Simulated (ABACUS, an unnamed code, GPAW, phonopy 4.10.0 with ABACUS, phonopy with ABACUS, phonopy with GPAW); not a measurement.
# BAs (F-43m): zone-centre modes from displaced atoms

Aim: the zone-centre modes of BAs (F-43m) from the forces on displaced atoms, in more than one program.

Method: DFT PBE, scalar-relativistic, plane waves, PseudoDojo norm-conserving pseudopotentials (first level), in ABACUS 3.10.1.

### Step 1. The starting structure

The structure is cubic, space group F-43m (No. 216). Conventional cell: a = 4.777 Å, b = 4.777 Å, c = 4.777 Å, α = 90.00°, β = 90.00°, γ = 90.00°. Nearest to B lie 4 As at 2.07 Å. As has 4 B at 2.07 Å nearest. Farther neighbours are not listed.

### Step 2. A first look

A cheap run with smearing and empty bands tells whether the crystal has a gap, which sets the smearing width and the k meshes later on.

This step: DFT PBE, scalar-relativistic, plane waves, PAW; PAW set soft_1 (unnamed code).

Input file input.yaml:

```yaml
crystal:
  lattice:
    - [0.0, 2.3885, 2.3885]
    - [2.3885, 0.0, 2.3885]
    - [2.3885, 2.3885, 0.0]
  atoms:
    - { symbol: B, position: [0.0, 0.0, 0.0] }
    - { symbol: As, position: [0.25, 0.25, 0.25] }
kpoints:
  mp_grid: { grid: [6, 6, 6] }
hamiltonian:
  xc: pbe
  pseudopotentials: { kind: paw, paw: { folder: soft_1 } }
scf:
  occupations: { method: gaussian, width: 0.1 }
output:
  forces: true
  stress: true
  eigenvalues: true
```

The run is started by

```
$ dft run input.yaml --threads 2 --pin off --max-ram 5120MiB --backend cpu --events-out ev --progress --plain --runs-dir out
```

Numbers of over 12 decimals in the logs are rounded to 6 here.

The program printed:

```text
Engine: dft, x86_64-unknown-linux-gnu
Pseudopotentials: kind: paw
Pseudopotential: B, paw, valence charge 3, recommended cutoff 420 eV (normal), soft_1/B.paw
Pseudopotential: As, paw, valence charge 15, recommended cutoff 420 eV (normal), soft_1/As.paw
Functional definition: PBE
  parameter kappa = 0.804
  parameter beta = 0.066725
  exchange = pbe_x(kappa = kappa, mu = beta*pi^2/3)
  correlation = pbe_c(beta = beta)
Crystal: 2 atoms, lattice volume = 27.252 Å³
Basis set: ecut = 420 eV, 531 PW (Γ), exchange–correlation on 48×48×48 points (8 copies of the dense FFT grid, shifted against one another)
Bands: 13, of which v1, the nominal top of the filled ones, is band 9 counted from 1 (8 counted from 0)
Symmetry: 24 space group operations
Space group: F-43m (ITA 216), of the structure as read, at distance tolerance 3.0e-5 Å
k-points: 16 of 216 (time reversal used)
[...]
E_aug_tail   = -0.000001  (compensation charges beyond the density's cutoff)
  E_ewald      = -1725.774997
  E_smearing   = -0.000000  (= −TS)
  E_closure    = 0.000000  (closes the sum)
  Σ components = -5012.088074   (vs F -5012.088074, Δ=0.00e0)
--- Forces (eV/Å), atoms counted from 1 ---
  atom   1  B      0.00000000    -0.00000000     0.00000000
  atom   2  As     0.00000000    -0.00000000     0.00000000
  max |Σ_I F_I| component: 5.31e-16 eV/Å
--- Stress (GPa, compression-positive) ---
        2.808445      -0.000000      -0.000000
       -0.000000       2.808445       0.000000
       -0.000000       0.000000       2.808445
  P = ⅓ Tr σ = 2.8084 GPa (28.084 kbar)
--- Band table (eV; the first three rows and the last of 16) ---
  k-point 0: bands = [... 5 lower, -4.6965, 10.7063, 10.7063, 10.7063, 13.9833, 13.9833, 13.9833, 15.3756]
  k-point 1: bands = [... 5 lower, -4.2440, 7.7493, 10.0250, 10.0250, 14.0052, 14.8715, 14.8715, 17.3492]
  k-point 2: bands = [... 5 lower, -2.9789, 3.9705, 9.1910, 9.1910, 13.5662, 15.5425, 15.5425, 19.3976]
  k-point 15: bands = [... 5 lower, -0.4006, 2.5112, 5.5583, 5.7554, 14.4902, 14.6992, 19.3726, 19.6057]
[key lines of the parts left out:]
SCF converged after 8 iterations
Free energy (F): -5012.088074 eV
Fermi energy:    11.344028 eV
```

The job ended after 0.43 s (2 threads of AMD EPYC 7R13 (Zen 3), shared host; peak memory 0.29 GiB; 0.71 s of CPU time).

Numbers from this step:

- pressure: 2.808 GPa
- gap on the k-mesh: 1.281 eV
- volume per atom: 13.63 Å³

A gap of 1.3 eV opens on this mesh, so the crystal is taken as an insulator; the start stands at 2.8 GPa.

### Step 3. The level's own cell, ABACUS PBE

A level has its own equilibrium cell, which is sought here; levels that aren't relaxed below take the first one's cell. Plane waves with PseudoDojo NC potentials: the basis doesn't move with the atoms and converges with the cutoff.

This step: DFT PBE, scalar-relativistic, plane waves, PseudoDojo norm-conserving pseudopotentials (ABACUS 3.10.1).

Input file relax.py:

```python
import os
import numpy as np
from ase.io import read, write
import re
import subprocess
from ase.calculators.calculator import Calculator, all_changes
from ase.data import atomic_masses, atomic_numbers
from ase.units import Bohr, GPa
from ase.constraints import FixSymmetry
from ase.optimize import BFGS
from ase.filters import FrechetCellFilter

INPUT = """INPUT_PARAMETERS
calculation scf
basis_type pw
dft_functional pbe
ecutwfc 88.0
pseudo_dir ../pseudo
smearing_method gauss
smearing_sigma 0.002
scf_thr 1e-10
scf_nmax 200
mixing_type broyden
mixing_beta 0.5
symmetry 1
cal_force 1
cal_stress 1
"""
KPT = "K_POINTS\n0\nGamma\n8 8 8 0 0 0\n"


class Abacus(Calculator):
    implemented_properties = ['energy', 'free_energy', 'forces', 'stress']

    def calculate(self, atoms=None, properties=None, system_changes=all_changes):
        super().calculate(atoms, properties, system_changes)
        a, d = self.atoms, self.directory
        elements = list(dict.fromkeys(a.symbols))
        stru = 'ATOMIC_SPECIES\n' + ''.join(f'{e} {atomic_masses[atomic_numbers[e]]:.4f} {e}.upf\n' for e in elements)
        stru += f'\nLATTICE_CONSTANT\n{1 / Bohr:.10f}\n\nLATTICE_VECTORS\n' + ''.join('%.10f %.10f %.10f\n' % tuple(v) for v in a.cell)
        stru += '\nATOMIC_POSITIONS\nDirect\n'
        for e in elements:
            x = a.get_scaled_positions(wrap=False)[a.symbols == e]
            stru += f'\n{e}\n0.0\n{len(x)}\n' + ''.join('%.10f %.10f %.10f 1 1 1\n' % tuple(v) for v in x)
        os.makedirs(d, exist_ok=True)
        for name, text in (('INPUT', INPUT), ('KPT', KPT), ('STRU', stru)):
            open(f'{d}/{name}', 'w').write(text)
        subprocess.run('abacus > abacus.out', shell=True, cwd=d, check=True)
        log = open(f'{d}/OUT.ABACUS/running_scf.log').read()
        if 'convergence has not been achieved' in log:
            raise RuntimeError('SCF not converged')
        rows = lambda head, n, k: np.array([l.split()[-3:] for l in log.split(head)[-1].split('\n') if len(l.split()) == k and re.search(r'\d\.\d', l)][:n], float)
        self.results['energy'] = self.results['free_energy'] = float(re.findall(r'!FINAL_ETOT_IS\s+(\S+)', log)[-1])
        self.results['forces'] = rows('TOTAL-FORCE (eV/Angstrom)', len(a), 4)
        if 'TOTAL-STRESS' in log:
            self.results['stress'] = -rows('TOTAL-STRESS (KBAR)', 3, 3).flat[[0, 4, 8, 5, 2, 1]] * 0.1 * GPa


def calculator(label):
    return Abacus(directory=label)

atoms = read('POSCAR')
atoms.set_constraint(FixSymmetry(atoms, symprec=1e-3))
atoms.calc = calculator('relax')
opt = BFGS(FrechetCellFilter(atoms), trajectory='relax.traj')
if not opt.run(fmax=0.002, steps=80):
    raise RuntimeError('relaxation not converged')
print('cell', atoms.cell.cellpar().round(4), 'volume per atom', round(atoms.get_volume() / len(atoms), 4))
```

Input file POSCAR:

```
B  As
 1.0000000000000000
     0.0000000000000000    2.3885000000000001    2.3885000000000001
     2.3885000000000001    0.0000000000000000    2.3885000000000001
     2.3885000000000001    2.3885000000000001    0.0000000000000000
 B   As 
   1   1
Direct
  0.0000000000000000  0.0000000000000000 -0.0000000000000000
  0.2500000000000000  0.2500000000000000  0.2500000000000000
```

The run is started by

```
$ OMP_NUM_THREADS=2 python relax.py
```

The program printed:

```text
Info: Local MPI proc number: 1,OpenMP thread number: 2,Total thread number: 2,Local thread limit: 48
Info: Local MPI proc number: 1,OpenMP thread number: 2,Total thread number: 2,Local thread limit: 48
Info: Local MPI proc number: 1,OpenMP thread number: 2,Total thread number: 2,Local thread limit: 48
Info: Local MPI proc number: 1,OpenMP thread number: 2,Total thread number: 2,Local thread limit: 48
      [clock times left out]
Step          Energy          fmax
BFGS:    0    -2966.298061        0.232735
BFGS:    1    -2966.300099        0.173536
BFGS:    2    -2966.302723        0.004429
BFGS:    3    -2966.302727        0.000319
cell [ 3.4004  3.4004  3.4004 60.     60.     60.    ] volume per atom 13.9014
```

The steps of the relaxation:

| step | energy less that of the first step (eV) | volume (Å³) |
| --- | --- | --- |
| 1 | 0.0000 | 27.25 |
| 2 | -0.0020 | 27.39 |
| 3 | -0.0047 | 27.79 |
| 4 | -0.0047 | 27.80 |

| conventional cell, symmetrised | before | after | change |
| --- | --- | --- | --- |
| a (Å) | 4.777 | 4.809 | +0.7 % |
| b (Å) | 4.777 | 4.809 | +0.7 % |
| c (Å) | 4.777 | 4.809 | +0.7 % |
| volume (Å³/atom) | 13.63 | 13.90 | +2.0 % |

The relaxed structure:

```xyz
2
Lattice="0.0000 2.4045 2.4045 2.4045 0.0000 2.4045 2.4045 2.4045 0.0000" Properties=species:S:1:pos:R:3 pbc="T T T"
B     0.0000    0.0000    0.0000
As    1.2022    1.2022    1.2022
```

Worked out from the results:

```yaml
volume_per_atom: 13.90 Å³
```

The cutoff is raised for this step, since the stress converges more slowly than the forces and a low one would shrink the cell.

### Step 4. Displaced cells, ABACUS PBE (own cell)

At the zone centre all cells move alike, so single atoms of the unit cell are moved, by 0.03 Å along the few directions that symmetry leaves unlike.

forces.py, as its differences from relax.py of step 3:

```diff
@@ -8,5 +8,3 @@
 from ase.units import Bohr, GPa
-from ase.constraints import FixSymmetry
-from ase.optimize import BFGS
-from ase.filters import FrechetCellFilter
+from glob import glob
 
@@ -16,3 +14,3 @@
 dft_functional pbe
-ecutwfc 88.0
+ecutwfc 76.0
 pseudo_dir ../pseudo
@@ -26,3 +24,3 @@
 cal_force 1
-cal_stress 1
+cal_stress 0
 """
@@ -61,8 +59,8 @@
 
-atoms = read('POSCAR')
-atoms.set_constraint(FixSymmetry(atoms, symprec=1e-3))
-atoms.calc = calculator('relax')
-opt = BFGS(FrechetCellFilter(atoms), trajectory='relax.traj')
-if not opt.run(fmax=0.002, steps=80):
-    raise RuntimeError('relaxation not converged')
-print('cell', atoms.cell.cellpar().round(4), 'volume per atom', round(atoms.get_volume() / len(atoms), 4))
+forces = []
+for name in sorted(glob('POSCAR-*')):
+    atoms = read(name, format='vasp')
+    atoms.calc = calculator(name.replace('POSCAR', 'disp'))
+    forces.append(atoms.get_forces())
+    print(name, 'energy', round(atoms.get_potential_energy(), 6), 'eV  largest force', round(float(abs(forces[-1]).max()), 5), 'eV/A', flush=True)
+np.save('forces.npy', np.array(forces))
```

Input file POSCAR:

```
B  As
 1.0000000000000000
     0.0000000000000000    2.4044680999999994    2.4044680999999999
     2.4044680999999999    0.0000000000000000    2.4044680999999999
     2.4044680999999999    2.4044680999999999    0.0000000000000000
 B   As 
   1   1
Direct
  0.0000000000000000  0.0000000000000000  0.0000000000000000
  0.2500000000000000  0.2500000000000000  0.2500000000000000
```

Input file displace.py:

```python
import phonopy
from phonopy.interface.calculator import read_crystal_structure, write_supercells_with_displacements

cell, info = read_crystal_structure('POSCAR', interface_mode='vasp')
ph = phonopy.Phonopy(cell, supercell_matrix=[1, 1, 1], primitive_matrix='P')
ph.generate_displacements(distance=0.03)
write_supercells_with_displacements('vasp', ph.supercell, ph.supercells_with_displacements)
ph.save('phonopy_disp.yaml')
print(len(ph.supercells_with_displacements), 'displaced supercells of', len(ph.supercell), 'atoms')
```

The run is started by

```
$ python displace.py
$ OMP_NUM_THREADS=2 python forces.py
```

The program printed:

```text
Info: Local MPI proc number: 1,OpenMP thread number: 2,Total thread number: 2,Local thread limit: 48
POSCAR-001 energy -2966.285275 eV  largest force 0.33909 eV/A
Info: Local MPI proc number: 1,OpenMP thread number: 2,Total thread number: 2,Local thread limit: 48
POSCAR-002 energy -2966.285279 eV  largest force 0.33904 eV/A
```

Numbers from this step:

* net force left over, by displaced cell: 0, 0 eV/Å

The largest force component is 0.34 eV/Å.

### Step 5. Force constants by phonopy, ABACUS PBE (own cell)

Forces over shifts give the constants, symmetry fills in the rest, and the drift of the forces is removed so that the acoustic modes vanish at Γ.

Input file phonons.py:

```python
import numpy as np
import phonopy

ph = phonopy.load('phonopy_disp.yaml', produce_fc=False, is_nac=False)
f = np.load('forces.npy')
ph.forces = f - f.mean(axis=1, keepdims=True)
ph.produce_force_constants()
ph.symmetrize_force_constants()
ph.run_qpoints([[0, 0, 0]])
print('THz', np.round(ph.qpoints.frequencies[0], 3))
ph.set_irreps([0, 0, 0], degeneracy_tolerance=0.05)
ph.show_irreps()
```

The run is started by

```
$ python phonons.py
```

The program printed:

```text
THz [-0.    -0.     0.    20.334 20.334 20.334]

-------------------------------
  Irreducible representations
-------------------------------
q-point: [0. 0. 0.]
Point group: -43m
Point group at q-point: -43m

Original rotation matrices:

     1         2         3         4         5         6
 --------  --------  --------  --------  --------  --------
  1  0  0   0  1  0   0  0  1  -1 -1 -1  -1 -1 -1   1  0  0
  0  1  0   0  0  1  -1 -1 -1   1  0  0   0  0  1  -1 -1 -1
  0  0  1  -1 -1 -1   1  0  0   0  1  0   0  1  0   0  0  1

     7         8         9        10        11        12
 --------  --------  --------  --------  --------  --------
  0  1  0   0  0  1  -1 -1 -1   1  0  0   0  1  0   0  0  1
  1  0  0   0  1  0   1  0  0   0  1  0   0  0  1  -1 -1 -1
 -1 -1 -1   1  0  0   0  0  1  -1 -1 -1   1  0  0   0  1  0

    13        14        15        16        17        18
 --------  --------  --------  --------  --------  --------
  1  0  0   0  1  0   0  0  1  -1 -1 -1   0  1  0   0  0  1
 -1 -1 -1   1  0  0   0  1  0   0  0  1  -1 -1 -1   1  0  0
  0  1  0   0  0  1  -1 -1 -1   1  0  0   0  0  1  -1 -1 -1

    19        20        21        22        23        24
 --------  --------  --------  --------  --------  --------
 -1 -1 -1   1  0  0   0  0  1  -1 -1 -1   1  0  0   0  1  0
  0  1  0   0  0  1   1  0  0   0  1  0   0  0  1  -1 -1 -1
  1  0  0   0  1  0   0  1  0   0  0  1  -1 -1 -1   1  0  0

Transformation matrix:

 0.000  0.500  0.500
-0.500 -0.500  0.000
 0.500  0.000  0.500

Rotation matrices after transformation matrix:

     E        S4        C2        S4        C2        sgd
 --------  --------  --------  --------  --------  --------
  1  0  0   0  1  0  -1  0  0   0 -1  0   1  0  0   0  1  0
  0  1  0  -1  0  0   0 -1  0   1  0  0   0 -1  0   1  0  0
  0  0  1   0  0 -1   0  0  1   0  0 -1   0  0 -1   0  0  1

    C2        sgd       C3        sgd       C3        S4
 --------  --------  --------  --------  --------  --------
 -1  0  0   0 -1  0   0  0  1   0  0 -1   0  0  1   0  0 -1
  0  1  0  -1  0  0   1  0  0   0  1  0  -1  0  0   0 -1  0
  0  0 -1   0  0  1   0  1  0  -1  0  0   0 -1  0   1  0  0

    C3        sgd       C3        S4        C3        S4
 --------  --------  --------  --------  --------  --------
  0  0 -1   0  0  1   0  0 -1   0  0  1   0  1  0  -1  0  0
  1  0  0   0  1  0  -1  0  0   0 -1  0   0  0  1   0  0 -1
  0 -1  0   1  0  0   0  1  0  -1  0  0   1  0  0   0  1  0

    C3        sgd       C3        sgd       C3        S4
 --------  --------  --------  --------  --------  --------
  0 -1  0   1  0  0   0 -1  0   1  0  0   0  1  0  -1  0  0
  0  0  1   0  0 -1   0  0 -1   0  0  1   0  0 -1   0  0  1
 -1  0  0   0 -1  0   1  0  0   0  1  0  -1  0  0   0 -1  0

Character table:

  1 (  -0.000): T2
    ( 3,   0.0) ( 1, 180.0) ( 1, 180.0) ( 1, 180.0) ( 1, 180.0) ( 1,   0.0)
    ( 1, 180.0) ( 1,   0.0) ( 0,   0.0) ( 1,   0.0) ( 0,   0.0) ( 1, 180.0)
    ( 0,   0.0) ( 1,   0.0) ( 0,   0.0) ( 1, 180.0) ( 0,   0.0) ( 1, 180.0)
    ( 0,   0.0) ( 1,   0.0) ( 0,   0.0) ( 1,   0.0) ( 0,   0.0) ( 1, 180.0)

  4 (  20.334): T2
    ( 3,   0.0) ( 1, 180.0) ( 1, 180.0) ( 1, 180.0) ( 1, 180.0) ( 1,   0.0)
    ( 1, 180.0) ( 1,   0.0) ( 0,   0.0) ( 1,   0.0) ( 0,   0.0) ( 1, 180.0)
    ( 0,   0.0) ( 1,   0.0) ( 0,   0.0) ( 1, 180.0) ( 0,   0.0) ( 1, 180.0)
    ( 0,   0.0) ( 1,   0.0) ( 0,   0.0) ( 1,   0.0) ( 0,   0.0) ( 1, 180.0)
```

Worked out from the results:

```
highest optical zone-centre mode (no LO-TO term) : 678.3 cm⁻¹
lowest optical zone-centre mode                  : 678.3 cm⁻¹
```

No LO-TO term; unit eigenvectors of the mass-weighted matrix. Modes at Γ, with each element's share of the kinetic energy:

| mode | frequency (cm⁻¹) | symmetry | B % | As % |
| --- | --- | --- | --- | --- |
| 1 | 0.0 | T2 | 13 | 87 |
| 2 | 0.0 | T2 | 13 | 87 |
| 3 | 0.0 | T2 | 13 | 87 |
| 4 | 678.3 | T2 | 87 | 13 |
| 5 | 678.3 | T2 | 87 | 13 |
| 6 | 678.3 | T2 | 87 | 13 |

Displacements in mode 6 (678.3 cm⁻¹), the largest set to 1:
```
B1   0.00 -0.57  1.00
As2  0.00  0.08 -0.14
```

The lowest optical mode at Γ lies at 678 cm⁻¹.

### Step 6. The level's own cell, GPAW PBE

A level has its own equilibrium cell, which is sought here; levels that aren't relaxed below take the first one's cell. Plane waves don't move with the atoms and converge with the cutoff; the PAW setups add fixed atomic parts.

This step: DFT PBE, scalar-relativistic, plane waves, GPAW PAW setups (GPAW 26.7.0).

Input file relax.py:

```python
import os
import numpy as np
from ase.io import read, write
from gpaw import GPAW, PW, FermiDirac
from ase.constraints import FixSymmetry
from ase.optimize import BFGS
from ase.filters import FrechetCellFilter

def calculator(label):
    return GPAW(mode=PW(850), xc='PBE', kpts={'size': (8, 8, 8), 'gamma': True}, occupations=FermiDirac(0.01),
                convergence={'forces': 1e-4, 'density': 1e-7}, maxiter=200, txt=label + '.txt')

atoms = read('POSCAR')
atoms.set_constraint(FixSymmetry(atoms, symprec=1e-3))
atoms.calc = calculator('relax')
opt = BFGS(FrechetCellFilter(atoms), trajectory='relax.traj')
if not opt.run(fmax=0.002, steps=80):
    raise RuntimeError('relaxation not converged')
print('cell', atoms.cell.cellpar().round(4), 'volume per atom', round(atoms.get_volume() / len(atoms), 4))
```

POSCAR is that of step 4.

The run is started by

```
$ mpirun -n 2 gpaw python relax.py
```

The program printed:

```text
[clock times left out]
Step          Energy          fmax
BFGS:    0      -11.411818        0.042144
BFGS:    1      -11.411888        0.031630
BFGS:    2      -11.412021        0.000158
cell [ 3.4045  3.4045  3.4045 60.     60.     60.    ] volume per atom 13.9518
cell [ 3.4045  3.4045  3.4045 60.     60.     60.    ] volume per atom 13.9518
```

The steps of the relaxation:

| step | energy less that of the first step (eV) | volume (Å³) |
| --- | --- | --- |
| 1 | 0.0000 | 27.80 |
| 2 | -0.0001 | 27.83 |
| 3 | -0.0002 | 27.90 |

| conventional cell, symmetrised | before | after | change |
| --- | --- | --- | --- |
| a (Å) | 4.809 | 4.815 | +0.1 % |
| b (Å) | 4.809 | 4.815 | +0.1 % |
| c (Å) | 4.809 | 4.815 | +0.1 % |
| volume (Å³/atom) | 13.90 | 13.95 | +0.4 % |

The relaxed structure:

```xyz
2
Lattice="0.0000 2.4074 2.4074 2.4074 0.0000 2.4074 2.4074 2.4074 0.0000" Properties=species:S:1:pos:R:3 pbc="T T T"
B     0.0000    0.0000    0.0000
As    1.2037    1.2037    1.2037
```

Numbers from this step:

| Quantity | Value |
| --- | --- |
| volume per atom | 13.95 Å³ |

Its volume is 0.4 % above that of the first level. The cutoff is raised for this step, since the stress converges more slowly than the forces and a low one would shrink the cell.

### Step 7. Displaced cells, GPAW PBE (own cell)

Input file forces.py:

```python
import os
import numpy as np
from ase.io import read, write
from gpaw import GPAW, PW, FermiDirac
from glob import glob
from ase.parallel import parprint, world

def calculator(label):
    return GPAW(mode=PW(650), xc='PBE', kpts={'size': (8, 8, 8), 'gamma': True}, occupations=FermiDirac(0.01),
                convergence={'forces': 1e-4, 'density': 1e-7}, maxiter=200, txt=label + '.txt')

forces = []
for name in sorted(glob('POSCAR-*')):
    atoms = read(name, format='vasp')
    atoms.calc = calculator(name.replace('POSCAR', 'disp'))
    forces.append(atoms.get_forces())
    parprint(name, 'energy', round(atoms.get_potential_energy(), 6), 'eV  largest force', round(float(abs(forces[-1]).max()), 5), 'eV/A', flush=True)
if world.rank == 0:
    np.save('forces.npy', np.array(forces))
```

Input file POSCAR:

```
B  As
 1.0000000000000000
     0.0000000000000000    2.4073713000000012    2.4073713000000003
     2.4073712999999999    0.0000000000000000    2.4073712999999994
     2.4073712999999999    2.4073713000000008    0.0000000000000000
 B   As 
   1   1
Direct
  0.0000000000000000  0.0000000000000000 -0.0000000000000000
  0.2500000000000000  0.2499999999999999  0.2500000000000001
```

displace.py is that of step 4.

The run is started by

```
$ python displace.py
$ mpirun -n 2 gpaw python forces.py
```

The program printed:

```text
POSCAR-001 energy -11.396945 eV  largest force 0.34286 eV/A
POSCAR-002 energy -11.396945 eV  largest force 0.34286 eV/A
```

The largest force component is 0.34 eV/Å. The forces are taken at 650 eV, well under the cutoff of the relaxation, so they carry a larger basis error.

(Part 1 of 2 ends here.)

[Host names and launcher messages were left out of these logs when they were recorded.]

[Logs are printed without paths, hosts, clocks, repeated set-up lines and the standing remarks that a program may print on its own settings, such as how far it seeks lower states.]

[Hosts, paths, dates, database ids (printed as entryN), source tags and the programs' standing remarks are cut or masked in the printed files.]
